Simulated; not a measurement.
# Charge state −2 of Ga_C in C (Fd-3m)

Aim: the structure, spin and electronic states of Ga_C in C (Fd-3m) with charge −2. The model is a cell of 128 host atoms with 1 C taken out and 1 Ga put in.

Method: plane-wave PAW DFT, PBEsol; relaxation and single points of a defect supercell at fixed charge in a uniform background.

## 1. The starting structure

The cell holds 128 atoms: 127 C and 1 Ga. Its edges and angles: a = 10.052 Å, b = 10.052 Å, c = 10.052 Å, α = 60.0°, β = 60.0°, γ = 60.0°. It derives from C (space group Fd-3m). Nearest the centre at fractional (0.500, 0.500, 0.500): Ga85 at 0.00 Å, C86 at 1.54 Å, C54 at 1.54 Å, C78 at 1.54 Å, C84 at 1.54 Å, C53 at 2.51 Å, C55 at 2.51 Å, C83 at 2.51 Å. The cell carries charge −2.

Screening for the image-charge correction: ε∞ = 5.87, ε0 = 5.87, from a response run on this crystal (DFPT, PBEsol) at that run's own cell.

The cell's shortest repeat is 10.1 Å.

The total moment is held at 1 μB.

## 2. Relaxation, PBEsol

Each atom starts 0.05 Å or so off its site in a random direction: a symmetric start keeps its symmetry, and would miss off-centre moves and Jahn–Teller distortions. Forces are taken at one point at (¼, ¼, ¼). The cell holds 2 electrons more than the neutral one, with a uniform background that keeps it neutral on the whole. The electron count is odd, so at least one spin is unpaired; this run locks the moment at 1 μB.

qm2_M1.relax/input.yaml reads:

```yaml
crystal:
  lattice:
    - [0.0, 7.10752372, 7.10752372]
    - [7.10752372, 0.0, 7.10752372]
    - [7.10752372, 7.10752372, 0.0]
  atoms:
    - { symbol: C, position: [0.0, 0.0, 0.0] }
    - { symbol: C, position: [0.0625, 0.0625, 0.0625] }
[... 19 atom lines left out ...]
    - { symbol: C, position: [0.0625, 0.5625, 0.5625] }
[... 1 atom line left out ...]
    - { symbol: C, position: [0.0625, 0.5625, 0.8125] }
[... 21 atom lines left out ...]
    - { symbol: C, position: [0.3125, 0.3125, 0.5625] }
    - { symbol: C, position: [0.25, 0.25, 0.75] }
    - { symbol: C, position: [0.3125, 0.3125, 0.8125] }
[... 3 atom lines left out ...]
    - { symbol: C, position: [0.3125, 0.5625, 0.3125] }
    - { symbol: C, position: [0.25, 0.5, 0.5] }
    - { symbol: C, position: [0.3125, 0.5625, 0.5625] }
    - { symbol: C, position: [0.25, 0.5, 0.75] }
    - { symbol: C, position: [0.3125, 0.5625, 0.8125] }
[... 2 atom lines left out ...]
    - { symbol: C, position: [0.25, 0.75, 0.25] }
    - { symbol: C, position: [0.3125, 0.8125, 0.3125] }
    - { symbol: C, position: [0.25, 0.75, 0.5] }
    - { symbol: C, position: [0.3125, 0.8125, 0.5625] }
    - { symbol: C, position: [0.25, 0.75, 0.75] }
[... 6 atom lines left out ...]
    - { symbol: C, position: [0.5625, 0.0625, 0.5625] }
[... 1 atom line left out ...]
    - { symbol: C, position: [0.5625, 0.0625, 0.8125] }
[... 3 atom lines left out ...]
    - { symbol: C, position: [0.5625, 0.3125, 0.3125] }
    - { symbol: C, position: [0.5, 0.25, 0.5] }
    - { symbol: C, position: [0.5625, 0.3125, 0.5625] }
    - { symbol: C, position: [0.5, 0.25, 0.75] }
    - { symbol: C, position: [0.5625, 0.3125, 0.8125] }
[... 1 atom line left out ...]
    - { symbol: C, position: [0.5625, 0.5625, 0.0625] }
    - { symbol: C, position: [0.5, 0.5, 0.25] }
    - { symbol: C, position: [0.5625, 0.5625, 0.3125] }
    - { symbol: Ga, position: [0.5, 0.5, 0.5] }
    - { symbol: C, position: [0.5625, 0.5625, 0.5625] }
    - { symbol: C, position: [0.5, 0.5, 0.75] }
    - { symbol: C, position: [0.5625, 0.5625, 0.8125] }
[... 1 atom line left out ...]
    - { symbol: C, position: [0.5625, 0.8125, 0.0625] }
    - { symbol: C, position: [0.5, 0.75, 0.25] }
    - { symbol: C, position: [0.5625, 0.8125, 0.3125] }
    - { symbol: C, position: [0.5, 0.75, 0.5] }
    - { symbol: C, position: [0.5625, 0.8125, 0.5625] }
[... 7 atom lines left out ...]
    - { symbol: C, position: [0.8125, 0.0625, 0.5625] }
[... 4 atom lines left out ...]
    - { symbol: C, position: [0.75, 0.25, 0.25] }
    - { symbol: C, position: [0.8125, 0.3125, 0.3125] }
    - { symbol: C, position: [0.75, 0.25, 0.5] }
    - { symbol: C, position: [0.8125, 0.3125, 0.5625] }
    - { symbol: C, position: [0.75, 0.25, 0.75] }
[... 2 atom lines left out ...]
    - { symbol: C, position: [0.8125, 0.5625, 0.0625] }
    - { symbol: C, position: [0.75, 0.5, 0.25] }
    - { symbol: C, position: [0.8125, 0.5625, 0.3125] }
    - { symbol: C, position: [0.75, 0.5, 0.5] }
[... 5 atom lines left out ...]
    - { symbol: C, position: [0.75, 0.75, 0.25] }
[... 4 atom lines left out ...]
    - { symbol: C, position: [0.8125, 0.8125, 0.8125] }
  host:
    repeats: [4, 4, 4]
    atoms:
      - { symbol: C, position: [0.0, 0.0, 0.0] }
      - { symbol: C, position: [0.25, 0.25, 0.25] }
total_charge: -2
basis:
  ecutwfc: 420
  xc_grid: 2
hamiltonian:
  xc: pbesol
  pseudopotentials: { kind: paw, paw: { folder: soft_1 }, xc_functional: pbe }
kpoints:
  mp_grid: { grid: [1, 1, 1], shift: [0.25, 0.25, 0.25] }
magnetization:
  spin_polarized: true
  initial_magnetization: 1
  spin_locking: { lock_magnetization: hard }
scf:
  occupations: { method: fixed }
  max_iter: 80
output:
  forces: true
  charged_corrections:
    epsilon: 5.87
    static_epsilon: 5.87
    defect_position: [0.5, 0.5, 0.5]
relax:
  f_tol: 0.02
  max_steps: 80
  random_displacement: { amplitude: 0.05, seed: 3441 }
checkpoint:
  write: "../qm2_M1.relax.run"
  compress: false
  write_wavefunctions: true
  write_every: 100000
```

Command:

```
> dft run input.yaml --threads 4 --pin off --max-ram 7536MiB --backend cpu --events-out ev --progress --plain --runs-dir out
```

Numbers of over 12 decimals in the logs are rounded to 6 here.

The log of the run:

```text
[... repeated set-up lines and file paths are left out, and long positions are rounded to six places ...]
Engine: dft, aarch64-unknown-linux-gnu
Pseudopotentials: kind: paw
Pseudopotential: C, paw, valence charge 4, recommended cutoff 420 eV (normal), soft_1/C.paw
Pseudopotential: Ga, paw, valence charge 13, recommended cutoff 420 eV (normal), soft_1/Ga.paw
Functional definition: PBEsol
  exchange = pbesol_x
  correlation = pbesol_c
Crystal: 128 atoms, lattice volume = 718.100 Å³
Basis set: ecut = 420 eV, 14163 PW (Γ), exchange–correlation on 144×144×144 points (8 copies of the dense FFT grid, shifted against one another)
Bands: 390, of which v1, the nominal top of the filled ones, is band 262 counted from 1 (261 counted from 0)
Symmetry: 1 space group operations
k-points: 1
Non-local potential: C, projectors of the file, l = 0: 2, l = 1: 2, l = 2: 1
Non-local potential: Ga, projectors of the file, l = 0: 2, l = 1: 2, l = 2: 3, l = 3: 1
PAW form: soft (Blöchl's): semilocal exchange-correlation on the pseudo side does not see the compensation charge
PAW frozen core: C, regenerated for the run's functional, and the local potential with it (the file was generated under x = pbe(κ = 0.804, μ = 0.219515), c = pbe(β = 0.066725))
PAW frozen core: Ga, regenerated for the run's functional, and the local potential with it (the file was generated under x = pbe(κ = 0.804, μ = 0.219515), c = pbe(β = 0.066725))
PAW one-centre angular grid: C, 110 points (default); XC on 64 Gauss nodes
PAW one-centre angular grid: Ga, 590 points (default); XC on 64 Gauss nodes
Initial density: superposition of atomic densities (chi_scale 0.1, normalization cell, long waves kept (reshape's long-wave potential 0.33 eV rms))
Starting moments: Σ|m| = 1 μB on 128 of 128 sites
Initial wavefunctions: pseudopotential atomic-orbital guess
Functional: x = pbesol(κ = 0.804, μ = 0.123457), c = pbesol(β = 0.046)
SCF iter   1: F=—  HF=-35053.224457 eV  |F-HF|=—  |Δ(HF+E_count)|=         —  Δρ=7.24e-2 (↑7.24e-2 ↓7.24e-2)  dr2=1.30e2  dr2_m=2.48e-2  M=1.000 μB ∫|m|=1.001 μB  β_m=0.30  ethr=3.10e-3  ⟨swp⟩=4.0  Hψ=2644  notcnv=0  defer=240
preconditioner: auto → Resta (q_TF=auto, 2.588 Å⁻¹)  ε∞=4.3  [insulator: Δε(μ)=0.188 eV  Ē_g=17.427 eV  n_scr=180 (ndim 8)  ℏωp=31.7 eV  f_vac=0.000  ε∞_Penn≈4.3]
spin=Collinear: Resta preconditioning applied to the charge; magnetization (m = ρ↑ − ρ↓) channel mixes plain (no charge-response kernel on spin).
SCF iter   2: F=—  HF=-35030.651144 eV  |F-HF|=—  |Δ(HF+E_count)|=    2.26e1  Δρ=5.16e-2 (↑5.14e-2 ↓5.16e-2)  dr2=6.07e1  dr2_m=2.97e-3  M=1.000 μB ∫|m|=1.002 μB  β_m=0.63  ethr=3.10e-3  ⟨swp⟩=2.0  Hψ=1312  notcnv=0  defer=240
SCF iter   3: F=—  HF=-35008.979401 eV  |F-HF|=—  |Δ(HF+E_count)|=    2.17e1  Δρ=8.35e-3 (↑8.35e-3 ↓7.85e-3)  dr2=1.84e0  dr2_m=1.01e-2  M=1.000 μB ∫|m|=1.045 μB  β_m=0.62  ethr=3.10e-3  ⟨swp⟩=3.0  Hψ=1094  notcnv=0  defer=243
SCF iter   4: F=—  HF=-35008.524134 eV  |F-HF|=—  |Δ(HF+E_count)|=   4.55e-1  Δρ=3.40e-3 (↑3.40e-3 ↓3.23e-3)  dr2=1.43e-1  dr2_m=3.50e-3  M=1.000 μB ∫|m|=1.047 μB  β_m=0.60  ethr=3.51e-4  ⟨swp⟩=2.0  Hψ=1283  notcnv=0  defer=247
SCF iter   5: F=—  HF=-35008.520658 eV  |F-HF|=—  |Δ(HF+E_count)|=   3.48e-3  Δρ=1.51e-3 (↑1.51e-3 ↓1.37e-3)  dr2=2.46e-2  dr2_m=8.69e-4  M=1.000 μB ∫|m|=1.040 μB  β_m=0.70  ethr=2.73e-5  ⟨swp⟩=2.0  Hψ=1031  notcnv=0  defer=253
SCF iter   6: F=—  HF=-35008.537540 eV  |F-HF|=—  |Δ(HF+E_count)|=   1.69e-2  Δρ=3.85e-4 (↑3.85e-4 ↓3.60e-4)  dr2=2.02e-3  dr2_m=4.01e-5  M=1.000 μB ∫|m|=1.036 μB  β_m=0.75  ethr=4.70e-6  ⟨swp⟩=2.0  Hψ=1021  notcnv=0  defer=253
SCF iter   7: F=—  HF=-35008.538334 eV  |F-HF|=—  |Δ(HF+E_count)|=   7.94e-4  Δρ=6.84e-5 (↑6.84e-5 ↓6.51e-5)  dr2=6.92e-5  dr2_m=1.35e-6  M=1.000 μB ∫|m|=1.037 μB  β_m=0.79  ethr=3.86e-7  ⟨swp⟩=2.0  Hψ=1298  notcnv=0  defer=253
SCF iter   8: F=—  HF=-35008.538380 eV  |F-HF|=—  |Δ(HF+E_count)|=   4.61e-5  Δρ=1.75e-5 (↑1.75e-5 ↓1.64e-5)  dr2=3.69e-6  dr2_m=1.23e-7  M=1.000 μB ∫|m|=1.037 μB  β_m=0.83  ethr=1.91e-9  ⟨swp⟩=4.0  Hψ=1877  notcnv=0
SCF iter   9: F=-35008.538384 eV  HF=-35008.538384 eV  |F-HF|=1.20e-7  |Δ(HF+E_count)|=   3.47e-6  Δρ=6.55e-6 (↑6.55e-6 ↓6.20e-6)  dr2=5.32e-7  dr2_m=1.41e-8  M=1.000 μB ∫|m|=1.037 μB  ethr=7.06e-10  ⟨swp⟩=3.0  Hψ=1787  notcnv=0
SCF 1 converged in 9 iterations: F = -35008.538384 eV  dr2 = 5.32e-7
  greatest PAW one-centre occupation: 1.000 electrons in one spin orbital (limit 2), on the Ga atom at site 84 (counted from 0), in its partial waves of l = 2
relax step   1: F+E_penalty+E_count = -35008.53838362 eV  Δ(F+E_penalty+E_count) = +0.000e0 eV  max|allowed force component| = 1.558e1 eV/Å  Δτ_max = 0.0000 Å  (9 SCF iters, dr2 threshold 1.00e-5 eV, accepted)
[... the SCF cycles and remarks between the steps are left out from here to the last step ...]
relax step   2: F+E_penalty+E_count = -35021.73191822 eV  Δ(F+E_penalty+E_count) = -1.319e1 eV  max|allowed force component| = 6.215e0 eV/Å  Δτ_max = 0.1493 Å  (6 SCF iters, dr2 threshold 1.00e-4 eV, accepted)
relax step   3: F+E_penalty+E_count = -35024.84318057 eV  Δ(F+E_penalty+E_count) = -3.111e0 eV  max|allowed force component| = 4.133e-1 eV/Å  Δτ_max = 0.1207 Å  (6 SCF iters, dr2 threshold 1.00e-4 eV, accepted)
relax step   4: F+E_penalty+E_count = -35024.85306729 eV  Δ(F+E_penalty+E_count) = -9.887e-3 eV  max|allowed force component| = 3.330e-1 eV/Å  Δτ_max = 0.0129 Å  (6 SCF iters, dr2 threshold 1.07e-5 eV, accepted)
relax step   5: F+E_penalty+E_count = -35024.88228875 eV  Δ(F+E_penalty+E_count) = -2.922e-2 eV  max|allowed force component| = 3.723e-2 eV/Å  Δτ_max = 0.0060 Å  (5 SCF iters, dr2 threshold 6.93e-6 eV, accepted)
relax step   6: F+E_penalty+E_count = -35024.88272670 eV  Δ(F+E_penalty+E_count) = -4.380e-4 eV  max|allowed force component| = 1.239e-2 eV/Å  Δτ_max = 0.0009 Å  (6 SCF iters, accepted)
SCF iter   1: F=—  HF=-35024.883487 eV  |F-HF|=—  |Δ(HF+E_count)|=         —  Δρ=3.97e-5 (↑3.97e-5 ↓3.29e-5)  dr2=2.96e-5  dr2_m=1.10e-6  M=1.000 μB ∫|m|=1.036 μB  β_m=0.30  ethr=4.72e-8  ⟨swp⟩=4.0  Hψ=1467  notcnv=0  defer=240
SCF iter   2: F=—  HF=-35024.882778 eV  |F-HF|=—  |Δ(HF+E_count)|=   7.09e-4  Δρ=2.75e-5 (↑2.75e-5 ↓2.24e-5)  dr2=1.22e-5  dr2_m=5.91e-7  M=1.000 μB ∫|m|=1.036 μB  β_m=0.59  ethr=5.67e-9  ⟨swp⟩=1.0  Hψ=796  notcnv=0  defer=240
SCF iter   3: F=—  HF=-35024.882775 eV  |F-HF|=—  |Δ(HF+E_count)|=   3.20e-6  Δρ=4.28e-6 (↑4.28e-6 ↓2.87e-6)  dr2=2.07e-7  dr2_m=2.44e-8  M=1.000 μB ∫|m|=1.036 μB  β_m=0.67  ethr=2.34e-9  ⟨swp⟩=2.0  Hψ=957  notcnv=0  defer=240
iter 4 did not close the SCF: its close was put off for a magnetic moment that had not settled (scf_convergence_deferred on its scf_iter line)
SCF iter   4: F=-35024.882775 eV  HF=-35024.882775 eV  |F-HF|=5.70e-9  |Δ(HF+E_count)|=   2.10e-9  Δρ=1.12e-6 (↑1.12e-6 ↓8.43e-7)  dr2=1.56e-8  dr2_m=1.45e-9  M=1.000 μB ∫|m|=1.036 μB  β_m=0.72  ethr=1.91e-11  ⟨swp⟩=3.5  Hψ=1834  notcnv=0
SCF iter   5: F=-35024.882775 eV  HF=-35024.882775 eV  |F-HF|=3.46e-9  |Δ(HF+E_count)|=   1.59e-9  Δρ=3.99e-7 (↑3.99e-7 ↓3.54e-7)  dr2=2.27e-9  dr2_m=9.82e-11  M=1.000 μB ∫|m|=1.036 μB  ethr=2.99e-12  ⟨swp⟩=1.5  Hψ=1789  notcnv=0
SCF 7 converged in 5 iterations: F = -35024.882775 eV  dr2 = 2.27e-9
relax step   7: F+E_penalty+E_count = -35024.88277480 eV  Δ(F+E_penalty+E_count) = -4.810e-5 eV  max|allowed force component| = 6.040e-3 eV/Å  Δτ_max = 0.0003 Å  (5 SCF iters, accepted)
NSCF: frozen V_eff on 1 k-points
the band table was solved once a step of the walk had ended and its energy, with any forces and stress, was formed, with the checks that follow a solve (3621 applications of the Hamiltonian). They found nothing against the state; [...]
SCF converged after 5 iterations
Magnetization: 1.0000 μB (262.0000 up, 261.0000 down)
Absolute magnetization: 1.0383 μB (∫|ρ↑−ρ↓|, with the PAW one-centre terms)
Spin contamination: 0.0001 ħ² per cell (⟨S²⟩ above its minimum at these occupations)
Per-site moments (μB) at R_I (Å): [(0.000778326, 0.635190), (0.000799807, 0.634845), (0.00118312, 0.634130), [... 125 left out ...]
Free energy (F): -35024.882775 eV
Harris-Foulkes:  -35024.882775 eV  (|F-HF|=3.46e-9)
Internal energy: -35024.882775 eV  (E = F + TS)
E sigma→0 (E₀):  -35024.882775 eV
Fermi energy:    18.086721 (↑ 18.086721, ↓ 14.318764) eV
--- Per-component energies (eV) ---
  E_band       = 2407.233218
  E_kinetic    = 11662.801334
  E_local      = -8331.429173  (includes V_loc(G=0)·N_el)
  E_nonlocal   = 2838.422368
  E_hartree    = 2611.200238
  E_xc         = -6132.142361
  E_vxc        = -7577.862479  (∫ρ·V_xc dr)
  E_paw        = -14161.394428  (= ΣΔE_a)
  E_vpaw       = -1407.103526  (= ΣTr[D̂ρ^β])
  E_aug_tail   = 0.002375  (compensation charges beyond the density's cutoff)
  E_ewald      = -23515.885870
  E_core_change = 3.542741  (= ΣΔE_core)
  E_smearing   = -0.000000  (= −TS)
  E_closure    = 0.000000  (closes the sum)
  E_deformation_potential = -44.116754  (in the stress; not in F)
  Σ components = -35024.882775   (vs F -35024.882775, Δ=0.00e0)
--- Forces (eV/Å), atoms counted from 1 ---
  atom   1  C     -0.00002133    -0.00136853    -0.00121913
  atom   2  C      0.00145417     0.00104917     0.00031735
  [... 50 atoms left out ...]
  atom  53  C     -0.00182498    -0.00002312     0.00049086
  atom  54  C     -0.00002313     0.00134718     0.00054894
  atom  55  C      0.00051289    -0.00106276    -0.00033595
  [... 5 atoms left out ...]
  atom  61  C      0.00068942     0.00085138    -0.00196693
  [... 16 atoms left out ...]
  atom  78  C      0.00163509    -0.00125383    -0.00010387
  atom  79  C     -0.00043188    -0.00003915     0.00104340
  [... 4 atoms left out ...]
  atom  84  C      0.00161169     0.00122347    -0.00248308
  atom  85  Ga    -0.00155114     0.00272746     0.00603992
  atom  86  C     -0.00162990    -0.00217332    -0.00420243
  atom  87  C      0.00047684     0.00005341     0.00089429
  [... 41 atoms left out ...]
  max |Σ_I F_I| component: 1.00e-5 eV/Å
--- Charged-cell corrections in eV (Makov–Payne, q = -2.000 e, ε = 5.870) ---
  F (periodic)     = -35024.882775  (uncorrected; the corrections below are reported, never added to it)
  E_corr1          = +1.582420  (monopole, q²α_M/2εL)
  F Makov-Payne    = -35023.300355  (F + E_corr1; no measured alignment; for a localised charge, not one spread in a band: unchecked)
  no potential alignment in this run, which stands beside a crystal: run the host's input off dft write-host-input, and read the two finished runs by dft place-levels (neither reads a slab, a wire or a sheet, whose cell leaves a vacuum)
--- Band table (eV) ---
  k-point 0 ↑: bands = ["-7.9590", "-7.0917", "-6.5491", "-6.5417", [... 382 left out ...] "24.6023", "24.6192", "24.6567", "24.6639"]
  k-point 0 ↓: bands = ["-7.9441", "-7.0764", "-6.5341", "-6.5273", [... 382 left out ...] "24.6171", "24.6367", "24.6755", "24.6762"]
--- Relaxed structure (7 steps of the walk, 7 accepted, 0 SCFs on fresh bases) ---
  F+E_penalty+E_count = -35024.88277480 eV   max|allowed force component| = 6.040e-3 eV/Å
  atoms:
    - { symbol: C, position: [0.000412, -0.000391, -0.000213] }
    - { symbol: C, position: [0.063060, 0.061944, 0.062430] }
    [... 50 atoms left out ...]
    - { symbol: C, position: [0.243842, 0.501393, 0.501638] }
    - { symbol: C, position: [0.283804, 0.571771, 0.571971] }
    - { symbol: C, position: [0.244075, 0.501127, 0.752883] }
    [... 5 atoms left out ...]
    - { symbol: C, position: [0.243702, 0.752737, 0.501352] }
    [... 16 atoms left out ...]
    - { symbol: C, position: [0.572751, 0.283094, 0.572123] }
    - { symbol: C, position: [0.502325, 0.242804, 0.752993] }
    [... 4 atoms left out ...]
    - { symbol: C, position: [0.572594, 0.571769, 0.283200] }
    - { symbol: Ga, position: [0.500334, 0.499656, 0.499752] }
    - { symbol: C, position: [0.572765, 0.571635, 0.572129] }
    - { symbol: C, position: [0.502128, 0.501075, 0.752840] }
    [... 41 atoms left out ...]
```

The job ended after 4 min (4 threads of Arm Neoverse V1, shared host; peak memory 3.4 GiB).

Relaxation path:

```csv
step,energy less that of the first step (eV),largest force component (eV/Å)
1,0.0000,15.5809
2,-13.1935,6.2151
3,-16.3048,0.4133
4,-16.3147,0.3330
5,-16.3439,0.0372
6,-16.3443,0.0124
7,-16.3444,0.0060
```

The atoms that moved most (Å, from the sites as typed, ahead of the random displacement, the mean shift of all atoms taken out):

| atom | dx | dy | dz | length |
| --- | --- | --- | --- | --- |
| C86 | 0.138 | 0.139 | 0.138 | 0.239 |
| C54 | 0.138 | -0.139 | -0.138 | 0.239 |
| C84 | -0.138 | -0.139 | 0.138 | 0.239 |
| C78 | -0.136 | 0.139 | -0.136 | 0.237 |
| C91 | -0.025 | -0.037 | 0.034 | 0.056 |
| C61 | 0.033 | -0.037 | -0.025 | 0.056 |
| C79 | -0.025 | 0.035 | -0.035 | 0.056 |
| C109 | -0.035 | 0.036 | -0.025 | 0.056 |

The largest force component ends at 0.0060 eV/Å, within the tolerance of 0.02 eV/Å. The energy fell by 16.34 eV, counted from the randomly displaced start.

Neighbours of Ga85 at the end:

```
atom  distance (Å)
 C54         1.777
 C84         1.777
 C78         1.777
 C86         1.779
 C93         2.558
 C77         2.559
 C53         2.560
 C87         2.560
 C55         2.560
 C83         2.560
C117         2.560
C115         2.561
 C61         2.562
 C91         2.562
 C79         2.564
C109         2.564
```

(Continued in part 2 of 2.)

[Logs are printed without paths, hosts, clocks, repeated set-up lines and the standing remarks that a program may print on its own settings, such as how far it seeks lower states.]

[Hosts, paths, dates, database ids (printed as entryN), source tags and the programs' standing remarks are cut or masked in the printed files.]

[A defect's name tells the site on which it was built; relaxed atoms can leave that site.]

[For some hosts the program warned that the k-mesh of the response run may be too coarse for force constants and the static dielectric constant; such warnings are not shown here.]
